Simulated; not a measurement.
## Charge state −1 of Ta_Hf in HfO2 (P2_1/c)

Wanted: the geometry of Ta_Hf at charge −1 in HfO2 (P2_1/c), and the states that it brings. We take a cell of 96 host atoms with 1 Hf taken out and 1 Ta put in.

Main program and level: unnamed code; plane-wave PAW DFT, r2SCAN; relaxation and single points of a defect supercell at fixed charge in a uniform background.

### Step 1. Starting point

The cell holds 96 atoms: 31 Hf, 64 O and 1 Ta. Cell: a = 10.229 Å, b = 10.363 Å, c = 10.593 Å, α = 90.0°, β = 99.5°, γ = 90.0°. It derives from HfO2 (space group P2_1/c). Nearest the centre at fractional (0.638, 0.521, 0.604): Ta88 at 0.00 Å, O93 at 2.04 Å, O22 at 2.05 Å, O68 at 2.14 Å, O84 at 2.14 Å, O91 at 2.16 Å, O53 at 2.24 Å, O90 at 2.25 Å. The cell carries charge −1.

Screening for the image-charge correction: ε∞ = principal values (4.69, 5.07, 5.10), ε0 = principal values (14.94, 18.84, 20.97), from a response run on this crystal (DFPT, PBEsol) at that run's own cell.

The cell's shortest repeat is 10.2 Å.

The total moment is held at 2 μB.

### Step 2. Geometry, r2SCAN

Each atom starts 0.05 Å or so off its site in a random direction. Forces are taken at one point at (¼, ¼, ¼). The cell holds 1 electron more than the neutral one, with a uniform background that keeps it neutral on the whole. The moment is locked at 2 μB to get this spin state; other moments, where tried, are runs of their own.

Input file qm1_M2.relax/input.yaml:

```yaml
crystal:
  lattice:
    - [5.1147261, 0.0, 0.00439019]
    - [0.0, 5.18131446, 0.0]
    - [-0.87521973, 0.0, 5.22383692]
  atoms:
    - { symbol: Hf, position: [0.27617736, 0.45817268, 0.70826145] }
    - { symbol: Hf, position: [0.72382264, 0.95817268, 0.79173855] }
    - { symbol: Hf, position: [0.72382264, 0.54182732, 0.29173855] }
    - { symbol: Hf, position: [0.27617736, 0.04182732, 0.20826145] }
    - { symbol: O, position: [0.44799702, 0.74237159, 0.97842199] }
    - { symbol: O, position: [0.55200298, 0.24237159, 0.52157801] }
    - { symbol: O, position: [0.55200298, 0.25762841, 0.02157801] }
    - { symbol: O, position: [0.44799702, 0.75762841, 0.47842199] }
    - { symbol: O, position: [0.06994267, 0.3334755, 0.34426316] }
    - { symbol: O, position: [0.93005733, 0.8334755, 0.15573684] }
    - { symbol: O, position: [0.93005733, 0.6665245, 0.65573684] }
    - { symbol: O, position: [0.06994267, 0.1665245, 0.84426316] }
  supercell: [2, 2, 2]
  defects: [{ substitution: { at: 87, symbol: Ta } }]
total_charge: -1
basis:
  ecutwfc: 500
  xc_grid: 2
hamiltonian:
  xc: r2scan
  pseudopotentials: { kind: paw, paw: { folder: soft_1 } }
kpoints:
  mp_grid: { grid: [1, 1, 1], shift: [0.25, 0.25, 0.25] }
magnetization:
  spin_polarized: true
  initial_magnetization: 2
  spin_locking: { lock_magnetization: hard }
scf:
  occupations: { method: fixed }
  max_iter: 100
output:
  forces: true
  charged_corrections:
    epsilon: [[5.04, 0.0, 0.14], [0.0, 5.07, 0.0], [0.14, 0.0, 4.75]]
    static_epsilon: [[20.65, 0.0, 1.35], [0.0, 18.84, 0.0], [1.35, 0.0, 15.26]]
relax:
  f_tol: 0.02
  max_steps: 80
  random_displacement: { amplitude: 0.05, seed: 5773 }
checkpoint:
  write: "../qm1_M2.relax.run"
  compress: false
  write_wavefunctions: true
  write_every: 100000
```

Run with:

```bash
$ dft run input.yaml --threads 5 --pin off --max-ram 37683MiB --backend cuda --events-out ev --progress --plain --runs-dir out
```

Numbers of over 12 decimals in the logs are rounded to 6 here.

Log:

```text
[... repeated set-up lines and file paths are left out, and long positions are rounded to six places ...]
Warning: This run holds its total moment fixed (magnetization.spin_locking.lock_magnetization: hard) and mixes its density by anderson or broyden (scf.mixing.algorithm, typed or taken by auto). [...]
Engine: dft, x86_64-unknown-linux-gnu
Pseudopotentials: kind: paw
Pseudopotential: Hf, paw, valence charge 26, recommended cutoff 500 eV (meta_gga), soft_1/Hf.paw
Pseudopotential: O, paw, valence charge 6, recommended cutoff 500 eV (meta_gga), soft_1/O.paw
Pseudopotential: Ta, paw, valence charge 13, recommended cutoff 500 eV (meta_gga), soft_1/Ta.paw
Functional definition: r2SCAN
  parameter k0 = 0.174
  parameter k1 = 0.065
  parameter a1 = 4.9479
  exchange = r2scan_x(k0 = k0, k1 = k1, a1 = a1)
  correlation = r2scan_c
device memory: the entry about to start is reckoned to put 11.4 GiB on a device that reports 70.6 GiB free
GPU FFT provider: cuFFT
GPU libraries: cuBLAS 13.8.2, cuFFT 12.4.0, cuSOLVER 12.3.4
Crystal: 96 atoms, lattice volume = 1107.655 Å³
Basis set: ecut = 500 eV, 28081 PW (Γ), exchange–correlation on 150×160×160 points (8 copies of the dense FFT grid, shifted against one another)
Bands: 724, of which v1, the nominal top of the filled ones, is band 602 counted from 1 (601 counted from 0)
Symmetry: 1 space group operations
k-points: 1
Non-local potential: Hf, projectors of the file, l = 0: 3, l = 1: 2, l = 2: 2, l = 3: 3
Non-local potential: O, projectors of the file, l = 0: 2, l = 1: 2, l = 2: 1
Non-local potential: Ta, projectors of the file, l = 0: 3, l = 1: 2, l = 2: 2, l = 3: 1
PAW form: soft (Blöchl's): semilocal exchange-correlation on the pseudo side does not see the compensation charge
PAW frozen core: Hf, regenerated for the run's functional (the file was generated under x = pbe(κ = 0.804, μ = 0.219515), c = pbe(β = 0.066725))
PAW frozen core: O, regenerated for the run's functional (the file was generated under x = pbe(κ = 0.804, μ = 0.219515), c = pbe(β = 0.066725))
PAW frozen core: Ta, regenerated for the run's functional (the file was generated under x = pbe(κ = 0.804, μ = 0.219515), c = pbe(β = 0.066725))
PAW one-centre angular grid: Hf, 974 points (default); XC on 224 Gauss nodes
PAW one-centre angular grid: O, 302 points (default); XC on 160 Gauss nodes
PAW one-centre angular grid: Ta, 590 points (default); XC on 160 Gauss nodes
Initial density: superposition of atomic densities (chi_scale 0.1, normalization cell, long waves kept (reshape's long-wave potential 0.25 eV rms))
Starting moments: Σ|m| = 2 μB on 96 of 96 sites
Initial wavefunctions: pseudopotential atomic-orbital guess
GPU buffer pool allocated for 480000 grid points (all kernels)
GPU transforms: local potential: pruned to the plane-wave sphere, on 75×75×80; band sums: pruned to the plane-wave sphere, on 75×80×80
Functional: x = r2scan, c = r2scan; τ floored in thin density (d = 2e-4 eV/Å³)
SCF iter   1: F=—  HF=-534267.780383 eV  |F-HF|=—  |Δ(HF+E_count)|=         —  Δρ=4.42e-2 (↑4.30e-2 ↓4.42e-2)  dr2=8.12e1  dr2_τ=1.39e0  dr2_m=4.64e-2  M=2.000 μB ∫|m|=2.016 μB  β_m=1.20  ethr=3.10e-3  ⟨swp⟩=4.0  Hψ=3909  notcnv=0  defer=234
preconditioner: auto → Resta (q_TF=auto, 2.766 Å⁻¹)  ε∞=4.5  [insulator: Δε(μ)=0.086 eV  Ē_g=20.016 eV  n_scr=410 (ndim 8)  ℏωp=37.7 eV  f_vac=0.007  ε∞_Penn≈4.5]
spin=Collinear: Resta preconditioning applied to the charge; magnetization (m = ρ↑ − ρ↓) channel mixes plain (no charge-response kernel on spin).
SCF iter   2: F=—  HF=-534259.790000 eV  |F-HF|=—  |Δ(HF+E_count)|=    7.99e0  Δρ=3.02e-2 (↑3.01e-2 ↓3.02e-2)  dr2=3.72e1  dr2_τ=4.36e-1  dr2_m=6.14e-3  M=2.000 μB ∫|m|=2.082 μB  β_m=1.20  ethr=3.10e-3  ⟨swp⟩=2.0  Hψ=2438  notcnv=0  defer=233  κ⁻¹=1.0e0(r=1)
SCF iter   3: F=—  HF=-534258.972495 eV  |F-HF|=—  |Δ(HF+E_count)|=   8.18e-1  Δρ=1.99e-2 (↑1.99e-2 ↓1.29e-2)  dr2=1.48e1  dr2_τ=3.54e-1  dr2_m=6.01e-1  M=2.000 μB ∫|m|=2.323 μB  β_m=1.20  ethr=3.09e-3  ⟨swp⟩=5.0  Hψ=4260  notcnv=0  defer=238  κ⁻¹=9.4e-2(r=2)
SCF iter   4: F=—  HF=-534258.779396 eV  |F-HF|=—  |Δ(HF+E_count)|=   1.93e-1  Δρ=1.45e-2 (↑1.45e-2 ↓1.20e-2)  dr2=1.02e1  dr2_τ=1.10e-1  dr2_m=8.92e-2  M=2.000 μB ∫|m|=2.184 μB  β_m=1.20  ethr=1.23e-3  ⟨swp⟩=2.5  Hψ=4040  notcnv=0  defer=239  κ⁻¹=1.1e-2(r=3)
SCF iter   5: F=—  HF=-534257.828025 eV  |F-HF|=—  |Δ(HF+E_count)|=   9.51e-1  Δρ=8.55e-3 (↑8.55e-3 ↓5.62e-3)  dr2=2.40e0  dr2_τ=9.31e-2  dr2_m=2.13e-1  M=2.000 μB ∫|m|=2.172 μB  β_m=1.20  ethr=8.45e-4  ⟨swp⟩=3.5  Hψ=3246  notcnv=0  defer=239  κ⁻¹=3.8e-3(r=4)
SCF iter   6: F=—  HF=-534257.910919 eV  |F-HF|=—  |Δ(HF+E_count)|=   8.29e-2  Δρ=4.19e-3 (↑4.19e-3 ↓3.10e-3)  dr2=7.09e-1  dr2_τ=1.31e-2  dr2_m=1.54e-2  M=2.000 μB ∫|m|=2.129 μB  β_m=1.20  ethr=1.99e-4  ⟨swp⟩=2.5  Hψ=2625  notcnv=0  defer=240  κ⁻¹=2.1e-3(r=5)
SCF iter   7: F=—  HF=-534257.967523 eV  |F-HF|=—  |Δ(HF+E_count)|=   5.66e-2  Δρ=3.17e-3 (↑3.17e-3 ↓2.22e-3)  dr2=4.08e-1  dr2_τ=8.14e-3  dr2_m=1.57e-2  M=2.000 μB ∫|m|=2.128 μB  β_m=1.20  ethr=5.89e-5  ⟨swp⟩=2.5  Hψ=2625  notcnv=0  defer=240  κ⁻¹=1.3e-3(r=6)
SCF iter   8: F=—  HF=-534257.993185 eV  |F-HF|=—  |Δ(HF+E_count)|=   2.57e-2  Δρ=1.24e-3 (↑1.24e-3 ↓1.16e-3)  dr2=4.63e-2  dr2_τ=9.19e-4  dr2_m=1.83e-3  M=2.000 μB ∫|m|=2.123 μB  β_m=1.20  ethr=3.39e-5  ⟨swp⟩=3.0  Hψ=2625  notcnv=0  defer=240  κ⁻¹=3.6e-4(r=7)
SCF iter   9: F=—  HF=-534257.985140 eV  |F-HF|=—  |Δ(HF+E_count)|=   8.04e-3  Δρ=4.98e-4 (↑4.04e-4 ↓4.98e-4)  dr2=7.58e-3  dr2_τ=1.19e-4  dr2_m=2.08e-4  M=2.000 μB ∫|m|=2.123 μB  β_m=1.20  ethr=3.85e-6  ⟨swp⟩=2.0  Hψ=2424  notcnv=0  defer=240  κ⁻¹=9.6e-5(r=8)
SCF iter  10: F=—  HF=-534257.992070 eV  |F-HF|=—  |Δ(HF+E_count)|=   6.93e-3  Δρ=2.74e-4 (↑2.74e-4 ↓2.68e-4)  dr2=2.54e-3  dr2_τ=7.40e-5  dr2_m=6.15e-5  M=2.000 μB ∫|m|=2.123 μB  β_m=1.20  ethr=6.30e-7  ⟨swp⟩=3.0  Hψ=2541  notcnv=0  defer=240  κ⁻¹=2.7e-5(r=8)
SCF iter  11: F=—  HF=-534257.994856 eV  |F-HF|=—  |Δ(HF+E_count)|=   2.79e-3  Δρ=2.09e-4 (↑2.09e-4 ↓1.82e-4)  dr2=1.39e-3  dr2_τ=2.96e-5  dr2_m=1.67e-5  M=2.000 μB ∫|m|=2.123 μB  β_m=1.20  ethr=2.11e-7  ⟨swp⟩=2.5  Hψ=2537  notcnv=0  defer=240  κ⁻¹=7.9e-6(r=8)
SCF iter  12: F=—  HF=-534257.995944 eV  |F-HF|=—  |Δ(HF+E_count)|=   1.09e-3  Δρ=1.71e-4 (↑1.71e-4 ↓1.01e-4)  dr2=1.18e-3  dr2_τ=2.31e-5  dr2_m=6.25e-5  M=2.000 μB ∫|m|=2.123 μB  β_m=1.20  ethr=1.15e-7  ⟨swp⟩=2.5  Hψ=2422  notcnv=0  defer=240  κ⁻¹=3.5e-6(r=8)
[...]
relax step   4: F+E_penalty+E_count = -534260.24332953 eV  Δ(F+E_penalty+E_count) = -1.647e-2 eV  max|allowed force component| = 2.365e-1 eV/Å  Δτ_max = 0.0313 Å  (8 SCF iters, dr2 threshold 2.24e-5 eV, accepted)
relax step   5: F+E_penalty+E_count = -534260.25933161 eV  Δ(F+E_penalty+E_count) = -1.600e-2 eV  max|allowed force component| = 8.223e-2 eV/Å  Δτ_max = 0.0272 Å  (7 SCF iters, dr2 threshold 8.05e-6 eV, accepted)
relax step   6: F+E_penalty+E_count = -534260.26036497 eV  Δ(F+E_penalty+E_count) = -1.033e-3 eV  max|allowed force component| = 1.040e-1 eV/Å  Δτ_max = 0.0153 Å  (8 SCF iters, dr2 threshold 8.17e-7 eV, accepted)
relax step   7: F+E_penalty+E_count = -534260.26138324 eV  Δ(F+E_penalty+E_count) = -1.018e-3 eV  max|allowed force component| = 1.643e-2 eV/Å  Δτ_max = 0.0082 Å  (8 SCF iters, dr2 threshold 1.31e-6 eV, accepted)
iter 1 solved again at ethr=1.55e-11 eV; its pass at ethr=3.10e-3 eV (dr2=1.87e-7 eV) is discarded
SCF iter   1: F=—  HF=-534260.261383 eV  |F-HF|=—  |Δ(HF+E_count)|=         —  Δρ=3.18e-6 (↑3.18e-6 ↓3.15e-6)  dr2=1.87e-7  dr2_τ=3.46e-9  dr2_m=7.53e-10  M=2.000 μB ∫|m|=2.097 μB  β_m=1.20  ethr=1.55e-11  ⟨swp⟩=2.0  Hψ=4957  notcnv=0  defer=232
SCF iter   2: F=—  HF=-534260.261383 eV  |F-HF|=—  |Δ(HF+E_count)|=   7.37e-8  Δρ=2.52e-6 (↑2.51e-6 ↓2.52e-6)  dr2=1.21e-7  dr2_τ=1.95e-9  dr2_m=3.26e-11  M=2.000 μB ∫|m|=2.097 μB  β_m=1.20  ethr=1.55e-11  ⟨swp⟩=1.5  Hψ=1218  notcnv=0  defer=232  κ⁻¹=1.0e0(r=1)
SCF iter   3: F=-534260.261383 eV  HF=-534260.261383 eV  |F-HF|=4.54e-9  |Δ(HF+E_count)|=   9.03e-8  Δρ=7.92e-7 (↑7.92e-7 ↓7.60e-7)  dr2=2.39e-8  dr2_τ=9.40e-10  dr2_m=1.95e-10  M=2.000 μB ∫|m|=2.097 μB  ethr=8.31e-12  ⟨swp⟩=4.0  Hψ=4469  notcnv=0
SCF 8 converged in 3 iterations: F = -534260.261383 eV  dr2 = 2.39e-8
relax step   8: F+E_penalty+E_count = -534260.26138322 eV  Δ(F+E_penalty+E_count) = +1.467e-8 eV  max|allowed force component| = 1.656e-2 eV/Å  Δτ_max = 0.0000 Å  (3 SCF iters, accepted)
NSCF: frozen V_eff on 1 k-points
the band table was solved once a step of the walk had ended and its energy, with any forces and stress, was formed, with the checks that follow a solve (6123 applications of the Hamiltonian). They found nothing against the state; [...]
iter 1 solved again at ethr=2.00e-12 eV; its pass at ethr=3.10e-3 eV (dr2=2.41e-8 eV) is discarded
SCF iter   1: F=—  HF=-534260.261383 eV  |F-HF|=—  |Δ(HF+E_count)|=         —  Δρ=7.92e-7 (↑7.92e-7 ↓7.59e-7)  dr2=2.39e-8  dr2_τ=9.40e-10  dr2_m=1.95e-10  M=2.000 μB ∫|m|=2.097 μB  β_m=1.20  ethr=2.00e-12  ⟨swp⟩=2.0  Hψ=5222  notcnv=0
SCF iter   2: F=-534260.261383 eV  HF=-534260.261383 eV  |F-HF|=1.86e-9  |Δ(HF+E_count)|=   2.33e-9  Δρ=5.36e-7 (↑5.21e-7 ↓5.36e-7)  dr2=1.23e-8  dr2_τ=8.06e-11  dr2_m=1.71e-11  M=2.000 μB ∫|m|=2.097 μB  ethr=1.99e-12  ⟨swp⟩=3.0  Hψ=2727  notcnv=0
SCF 9 converged in 2 iterations: F = -534260.261383 eV  dr2 = 1.23e-8
NSCF: frozen V_eff on 1 k-points
the band table was solved once a step of the walk had ended and its energy, with any forces and stress, was formed, with the checks that follow a solve (4517 applications of the Hamiltonian). They found nothing against the state; [...]
SCF converged after 2 iterations
Stability not checked: this state was not tested for a lower state beside it, because the mixer in use, unlike msr1, does not test its closes by its own steps (another_mixer; see scf.mixing.algorithm and scf.lower_state_search)
Magnetization: 2.0000 μB (603.0000 up, 601.0000 down)
Absolute magnetization: 2.1106 μB (∫|ρ↑−ρ↓|, with the PAW one-centre terms)
Spin contamination: 0.0058 ħ² per cell (⟨S²⟩ above its minimum at these occupations)
Per-site moments (μB) at R_I (Å): [(0.000961953, 0.843344), (0.003958, 0.842456), (0.000506474, 0.839229), [... 93 left out ...]
Free energy (F): -534260.261383 eV
Harris-Foulkes:  -534260.261383 eV  (|F-HF|=1.86e-9)
Internal energy: -534260.261383 eV  (E = F + TS)
E sigma→0 (E₀):  -534260.261383 eV
Fermi energy:    16.603835 (↑ 16.603835, ↓ 12.436095) eV
--- Per-component energies (eV) ---
  E_band       = -2368.096945
  E_kinetic    = 23874.310164
  E_local      = -231989.882216  (includes V_loc(G=0)·N_el)
  E_nonlocal   = 5205.516205
  E_hartree    = 110169.946715
  E_xc         = -12696.037206
  E_vxc        = -15541.092592  (∫ρ·V_xc dr)
  E_paw        = -258319.264183  (= ΣΔE_a)
  E_vpaw       = -5117.073793  (= ΣTr[D̂ρ^β])
  E_aug_tail   = 0.020148  (compensation charges beyond the density's cutoff)
  E_vtau       = 860.208424  (kinetic-family band-sum trace: ∫τ·v_τ [+ j·A + Jᵃ·Aᵃ] dr)
  E_ewald      = -170512.038419
  E_core_change = 7.167408  (= ΣΔE_core)
  E_smearing   = -0.000000  (= −TS)
  E_closure    = 0.000000  (closes the sum)
  E_deformation_potential = -22.116407  (in the stress; not in F)
  Σ components = -534260.261383   (vs F -534260.261383, Δ=0.00e0)
--- Forces (eV/Å), atoms counted from 1 ---
  atom   1  Hf    -0.00108508    -0.00313981     0.00097542
  atom   2  Hf     0.00721568     0.00552682     0.00296811
  [... 19 atoms left out ...]
  atom  22  O     -0.00011682    -0.00152046    -0.00000615
  [... 30 atoms left out ...]
  atom  53  O     -0.00056433     0.00918742    -0.00203024
  [... 14 atoms left out ...]
  atom  68  O      0.00025754     0.01011623    -0.00559124
  [... 15 atoms left out ...]
  atom  84  O      0.00026110     0.01048721    -0.01543677
  atom  85  Hf    -0.00125655     0.00248208     0.00280254
  [... 2 atoms left out ...]
  atom  88  Ta     0.00772957    -0.01458074     0.01658402
  [... 1 atom left out ...]
  atom  90  O     -0.00788181    -0.00716389    -0.00201200
  atom  91  O     -0.01074471    -0.00968001     0.00272432
  [... 1 atom left out ...]
  atom  93  O     -0.00818573    -0.00026307    -0.00183518
  [... 3 atoms left out ...]
  max |Σ_I F_I| component: 1.50e-3 eV/Å
--- Charged-cell corrections in eV (Makov–Payne, q = -1.000 e, ε = [[20.650, 0.000, 1.350], [0.000, 18.840, 0.000], [1.350, 0.000, 15.260]]) ---
  F (periodic)     = -534260.261383  (uncorrected; the corrections below are reported, never added to it)
  E_corr1          = +0.108513  (monopole, q²α_M/2ε̄L, of the cell on which ε is isotropic)
  F Makov-Payne    = -534260.152870  (F + E_corr1; no measured alignment; for a localised charge, not one spread in a band: unchecked)
  no potential alignment in this run, which stands beside a crystal: run the host's input off dft write-host-input, and read the two finished runs by dft place-levels (neither reads a slab, a wire or a sheet, whose cell leaves a vacuum)
--- Band table (eV) ---
  k-point 0 ↑: bands = ["-54.8238", "-49.4811", "-49.4790", "-49.4763", [... 716 left out ...] "21.7447", "21.7709", "21.7854", "21.9216"]
  k-point 0 ↓: bands = ["-54.2244", "-49.4807", "-49.4786", "-49.4758", [... 716 left out ...] "21.7709", "21.7967", "21.8016", "21.9507"]
--- Relaxed structure (8 steps of the walk, 8 accepted, 0 SCFs on fresh bases) ---
  F+E_penalty+E_count = -534260.26138322 eV   max|allowed force component| = 1.656e-2 eV/Å
  atoms:
    - { symbol: Hf, position: [0.138438, 0.229567, 0.353923] }
    - { symbol: Hf, position: [0.364230, 0.479645, 0.397838] }
    [... 19 atoms left out ...]
    - { symbol: O, position: [0.467447, 0.416832, 0.578589] }
    [... 30 atoms left out ...]
    - { symbol: O, position: [0.723566, 0.369689, 0.488574] }
    [... 14 atoms left out ...]
    - { symbol: O, position: [0.722075, 0.374958, 0.742892] }
    [... 15 atoms left out ...]
    - { symbol: O, position: [0.537290, 0.584345, 0.424546] }
    - { symbol: Hf, position: [0.636014, 0.726236, 0.850995] }
    [... 2 atoms left out ...]
    - { symbol: Ta, position: [0.643415, 0.522508, 0.602484] }
    [... 1 atom left out ...]
    - { symbol: O, position: [0.780350, 0.623224, 0.759792] }
    - { symbol: O, position: [0.784068, 0.629128, 0.504735] }
    [... 1 atom left out ...]
    - { symbol: O, position: [0.533736, 0.669382, 0.672654] }
    [... 3 atoms left out ...]
```

The job ended after 31 s (1 × NVIDIA H100 80GB HBM3 with 5 threads of AMD EPYC 7R13 (Zen 3), shared host; peak memory 4.3 GiB).

Relaxation path:

```tsv
step	energy less that of the first step (eV)	largest force component (eV/Å)
1	0.0000	2.5420
2	-1.4891	1.0398
3	-2.2308	0.3945
4	-2.2473	0.2365
5	-2.2633	0.0822
6	-2.2643	0.1040
7	-2.2653	0.0164
8	-2.2653	0.0166
```

The atoms that moved most (Å, from the sites as typed, ahead of the random displacement, the mean shift of all atoms taken out):

```tsv
atom	dx	dy	dz	length
O91	0.093	0.002	-0.058	0.110
O68	-0.026	-0.041	0.043	0.065
Ta88	0.058	0.016	-0.012	0.061
O90	0.046	0.020	-0.006	0.051
Hf63	-0.026	0.038	-0.001	0.046
O70	0.032	-0.017	-0.028	0.045
Hf85	-0.015	-0.030	-0.028	0.044
O96	-0.027	0.006	0.026	0.038
```

The largest force component ends at 0.0166 eV/Å, within the tolerance of 0.02 eV/Å. The energy fell by 2.27 eV, counted from the randomly displaced start.

Neighbours of Ta88 at the end:

```tsv
atom	distance (Å)
O22	2.087
O93	2.098
O84	2.114
O68	2.192
O91	2.203
O53	2.227
O90	2.250
Hf2	3.319
Hf87	3.357
Hf63	3.369
```

[end of part 1 of 2]

[Logs are printed without paths, hosts, clocks, repeated set-up lines and the standing remarks that a program may print on its own settings, such as how far it seeks lower states.]

[Hosts, paths, dates, database ids (printed as entryN), source tags and the programs' standing remarks are cut or masked in the printed files.]

[A defect's name tells the site on which it was built; relaxed atoms can leave that site.]

[For some hosts the program warned that the k-mesh of the response run may be too coarse for force constants and the static dielectric constant; such warnings are not shown here.]
